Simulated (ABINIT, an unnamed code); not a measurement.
# TlCl (Pm-3m): G0W0 on several meshes in ABINIT, part 2 of 2

Wanted: mesh dependence of G0W0 for TlCl (Pm-3m).

ABINIT 10.8.3; PBE and many-body steps on it, plane waves. Known limits of the many-body steps: not at the basis limit; no spin-orbit coupling; coarse k mesh.

So far. Step 4 (4×4×4): The gap on the mesh goes from 2.08 eV to 3.22 eV, a correction of +1.14 eV. Step 5 (Empty states on the mesh, 2×2×2 mesh, 90 bands): On this mesh the gap is 2.082 eV.

The database entry behind the starting cell differs from later determinations by our own check (0.1 to 0.3 % short, probably kX units), so it need not match the best structure at ambient conditions.

## (6) Screening, 2×2×2 mesh, 82 bands, screening to 141.5 eV

This step: RPA screening on PBE, plane waves, norm-conserving pseudopotentials.

The input, run.abi:

```
acell 3*1.0 Angstrom
rprim 
  3.834000000000 0.000000000000 0.000000000000
  0.000000000000 3.834000000000 0.000000000000
  0.000000000000 0.000000000000 3.834000000000
ntypat 2
znucl 81 17
natom 2
typat 1 2
xred 
  0.000000000000 0.000000000000 0.000000000000
  0.500000000000 0.500000000000 0.500000000000
pp_dirpath "pseudos"
pseudos "Tl.upf, Cl.upf"
ecut 34
ngkpt 2 2 2
nshiftk 1
shiftk 0 0 0
kptopt 1
chksymbreak 0
istwfk *1
occopt 1
irdwfk 1
optdriver 3
nband 82
ecuteps 5.2
inclvkb 2
awtr 1
symchi 1
indata_prefix "in"
outdata_prefix "out"
tmpdata_prefix "tmp"
```

The run is started by

```bash
$ OMP_NUM_THREADS=1 mpirun -n 4 abinit run.abi > log
```

Numbers of over 12 decimals in the logs are rounded to 6 here.

What it wrote:

```text
.Version 10.8.3 of ABINIT. v10.8.2 released Aug 2026.

 Symmetries : space group Pm -3 m (#221); Bravais cP (primitive cubic)
[... echo of the input left out ...]
== DATASET  1 ==================================================================
-   mpi_nproc: 4, omp_nthreads: 1 (-1 if OMP is not activated)

--- !DatasetInfo
iteration_state: {dtset: 1, }
dimensions: {natom: 2, nkpt: 4, mband: 82, nsppol: 1, nspinor: 1, nspden: 1, mpw: 3695, }
cutoff_energies: {ecut:  34.0, pawecutdg:  -1.0, }
electrons: {nelect:   2.80000000E+01, charge:   0.00000000E+00, occopt:   1.00000000E+00, tsmear:   1.00000000E-02, }

 SCREENING: Calculation of the susceptibility and dielectric matrices

 Based on a program developped by R.W. Godby, V. Olevano, G. Onida, and L. Reining.
 Incorporated in ABINIT by V. Olevano, G.-M. Rignanese, and M. Torrent.
.Using double precision arithmetic ; gwpc =  8

[... cell and pseudopotentials left out ...]
--------------------------------------------------------------------------------

 ==== K-mesh for the wavefunctions ====
 Number of points in the irreducible wedge :     4
[... list of points left out ...]
 Together with 48 symmetry operations and time-reversal symmetry
 yields     8 points in the full Brillouin Zone.

 ==== Q-mesh for the screening function ====
 Number of points in the irreducible wedge :     4
[... list of points left out ...]
 Together with 48 symmetry operations and time-reversal symmetry
 yields     8 points in the full Brillouin Zone.

 setmesh: FFT mesh size selected  =    27x   27x   27
          total number of points  =        19683

 vcoul_init : cutoff-mode = AUXILIARY_FUNCTION
 q-points for optical limit:   1
     1)      0.000010    0.000020    0.000030

- screening: taking advantage of time-reversal symmetry
- Maximum band index for partially occupied states nbvw = 14
- Remaining bands to be divided among processors   nbcw = 68
- Number of bands treated by each node ~17

 Number of electrons calculated from density =   28.0000; Expected =   28.0000
 average of density, n =  0.073622
 r_s =    1.4801
 omega_plasma =   26.1733 [eV]

 calculating chi0 at frequencies [eV] :
  1    0.000000E+00    0.000000E+00
  2    0.000000E+00    2.617328E+01

--------------------------------------------------------------------------------
  q-point number  1        q = ( 0.000000, 0.000000, 0.000000) [r.l.u.]
--------------------------------------------------------------------------------
[... chi0 elements left out ...]
 For q-point:  0.000010 0.000020 0.000030
  dielectric constant =  12.4045
  dielectric constant without local fields =  14.0374

  Average fulfillment of the sum rule on Im[epsilon] for q-point    1 :     61.04  [%]
[... wings left out ...]
  q-point number  2        q = ( 0.500000, 0.000000, 0.000000) [r.l.u.]
--------------------------------------------------------------------------------
[... chi0 elements left out ...]
  Average fulfillment of the sum rule on Im[epsilon] for q-point    2 :     71.52  [%]

 [... 2 further q-points ...]
```

This step gave:

```
ε∞ with local fields, on this mesh, along the program's q direction : 12.40
the same without local fields                                       : 14.04
plasma frequency                                                    : 26.17 eV
plane waves in the screening matrix                                 : 203
```

## (7) 2×2×2

This step: G0W0 on PBE, plane waves, norm-conserving pseudopotentials.

run.abi, as its differences from that of step 6:

```diff
@@ -23,8 +23,17 @@
 irdwfk 1
-optdriver 3
+optdriver 4
 nband 82
+gwcalctyp 0
+ecutsigx 34
+symsigma 1
+nkptgw 2
+kptgw 
+  0.5000000000 0.0000000000 0.0000000000
+  0.0000000000 0.0000000000 0.0000000000
+bdgw 
+  12 17
+  12 16
 ecuteps 5.2
-inclvkb 2
-awtr 1
-symchi 1
+irdscr 1
+ppmodel 1
 indata_prefix "in"
```

What it wrote:

```text
.Version 10.8.3 of ABINIT. v10.8.2 released Aug 2026.

 Symmetries : space group Pm -3 m (#221); Bravais cP (primitive cubic)
[... echo of the input left out ...]
== DATASET  1 ==================================================================
-   mpi_nproc: 4, omp_nthreads: 1 (-1 if OMP is not activated)

--- !DatasetInfo
iteration_state: {dtset: 1, }
dimensions: {natom: 2, nkpt: 4, mband: 82, nsppol: 1, nspinor: 1, nspden: 1, mpw: 3695, }
cutoff_energies: {ecut:  34.0, pawecutdg:  -1.0, }
electrons: {nelect:   2.80000000E+01, charge:   0.00000000E+00, occopt:   1.00000000E+00, tsmear:   1.00000000E-02, }

 SIGMA: Calculation of the GW corrections

 Based on a program developped by R.W. Godby, V. Olevano, G. Onida, and L. Reining.
 Incorporated in ABINIT by V. Olevano, G.-M. Rignanese, and M. Torrent.
.Using double precision arithmetic ; gwpc =  8

[... cell and pseudopotentials left out ...]
--------------------------------------------------------------------------------

 ==== K-mesh for the wavefunctions ====
 Number of points in the irreducible wedge :     4
[... list of points left out ...]
 Together with 48 symmetry operations and time-reversal symmetry
 yields     8 points in the full Brillouin Zone.

 ==== Q-mesh for screening function ====
 Number of points in the irreducible wedge :     4
[... list of points left out ...]
 Together with 48 symmetry operations and time-reversal symmetry
 yields     8 points in the full Brillouin Zone.

 vcoul_init : cutoff-mode = AUXILIARY_FUNCTION
 q-points for optical limit:   1
     1)      0.000010    0.000020    0.000030
 setmesh: FFT mesh size selected  =    40x   40x   40
          total number of points  =        64000

 Number of electrons calculated from density =   28.0000; Expected =   28.0000
[...]
number of omega for Sigma on real axis              0
 max omega for Sigma on real axis  [eV]           0.00
 zcut for avoiding poles [eV]                     0.10

 EPSILON^-1 parameters (SCR file):
 dimension of the eps^-1 matrix on file            203
 dimension of the eps^-1 matrix used               203
 number of plane-waves for wavefunctions          3695
 number of bands                                    82
 number of q-points in IBZ                           4
 number of frequencies                               2
 number of real frequencies                          1
 number of imag frequencies                          1

 matrix elements of self-energy operator (all in [eV])

 Perturbative Calculation

--- !SelfEnergy_ee
iteration_state: {dtset: 1, }
kpoint     : [   0.500,    0.000,    0.000, ]
spin       : 1
KS_gap     :    2.082
QP_gap     :    2.864
Delta_QP_KS:    0.782
data: !SigmaeeData |
     Band     E0 <VxcDFT>   SigX SigC(E0)      Z dSigC/dE  Sig(E)    E-E0       E
       12   3.031 -14.520 -18.736   3.394   0.774  -0.292 -15.156  -0.635   2.396
       13   3.031 -14.520 -18.736   3.394   0.774  -0.292 -15.156  -0.635   2.396
       14   4.127 -14.783 -17.527   2.197   0.791  -0.265 -15.215  -0.433   3.695
[...]
--- !SelfEnergy_ee
iteration_state: {dtset: 1, }
kpoint     : [   0.000,    0.000,    0.000, ]
spin       : 1
KS_gap     :    9.325
QP_gap     :   10.282
Delta_QP_KS:    0.956
data: !SigmaeeData |
     Band     E0 <VxcDFT>   SigX SigC(E0)      Z dSigC/dE  Sig(E)    E-E0       E
[...]
15  11.926  -8.846  -4.217  -4.260   0.817  -0.223  -8.544   0.302  12.227
       16  11.926  -8.846  -4.217  -4.260   0.817  -0.223  -8.544   0.302  12.227

== END DATASET(S) ==============================================================
================================================================================

 -outvars: echo values of variables after computation  --------
           etotal      0.0000000000E+00
            nband          82
             nkpt           4
          spgroup         221
 [... the other variables as echoed above ...]

 Calculation completed.
```

This step gave:

```yaml
g0w0_gap_on_the_points_computed: 2.864 eV
starting_gap_on_the_mesh: 2.082 eV
k_of_the_valence_top: 0.5, 0, 0
k_of_the_conduction_bottom: 0.5, 0, 0
z_at_the_valence_top: 0.791
z_at_the_conduction_bottom: 0.822
least_direct_g0w0_gap_on_the_computed_points: 2.864 eV
```

Against G0W0 in ABINIT (4×4×4 mesh, 82 bands, screening to 141.5 eV, Godby-Needs plasmon pole), the gap moves by −0.359 eV.

## (8) Side by side

| run | mesh | bands | screening cutoff (eV) | DFT gap (eV) | gap on the mesh (eV) | direct (eV) | ε∞ used |
| --- | --- | --- | --- | --- | --- | --- | --- |
| 4×4×4 | 4×4×4 | 82 | 141.5 | 2.082 | 3.223 | 3.223 | 5.51 |
| 2×2×2 | 2×2×2 | 82 | 141.5 | 2.082 | 2.864 | 2.864 | 12.40 |

## (9) Results

| Property | Result |
| --- | --- |
| 4×4×4 | 3.223 eV |
| 2×2×2 | 2.864 eV |
| known limits | not at the basis limit; no spin-orbit coupling; coarse k mesh |

What this shows: 2×2×2: −0.359 eV against 4×4×4. Bands and cutoff are finite, so the gap is not at the basis limit. The miss can reach some tenths of an eV and take either sign; the mesh is an error of its own. In the G0W0 runs levels were corrected at 2 k points alone, so a gap called «on the mesh» is the least over those, and an edge elsewhere would be missed. The 4×4×4 mesh is coarse for this cell, which bears on the long-range parts of exchange and screening. Where an edge is built on 6p states of lead, bismuth or thallium, scalar-relativistic gaps usually stand too wide, by a few tenths to over one eV. The many-body steps are scalar-relativistic: spin-orbit coupling is not in them.

[Paths, hosts, dates, memory and timing lines, banners, echoed tables and standing remarks are left out of the program output.]

[Logs are printed without paths, hosts, clocks, repeated set-up lines and the standing remarks that a program may print on its own settings, such as how far it seeks lower states.]

[Runs of the session that timed out or met a known fault of the program may be left out.]

[Hosts, paths, dates, database ids (printed as entryN), source tags and the programs' standing remarks are cut or masked in the printed files.]

[G0W0 gaps are taken among the corrected bands and points alone; a level outside them can change the order at an edge.]

[Where the unnamed code stands beside ABINIT at settings called matched, ABINIT's density can come from a denser mesh and the files from another edition; pairs whose starting gaps differed by over 0.03 eV were left out, so agreement reads better than it is.]
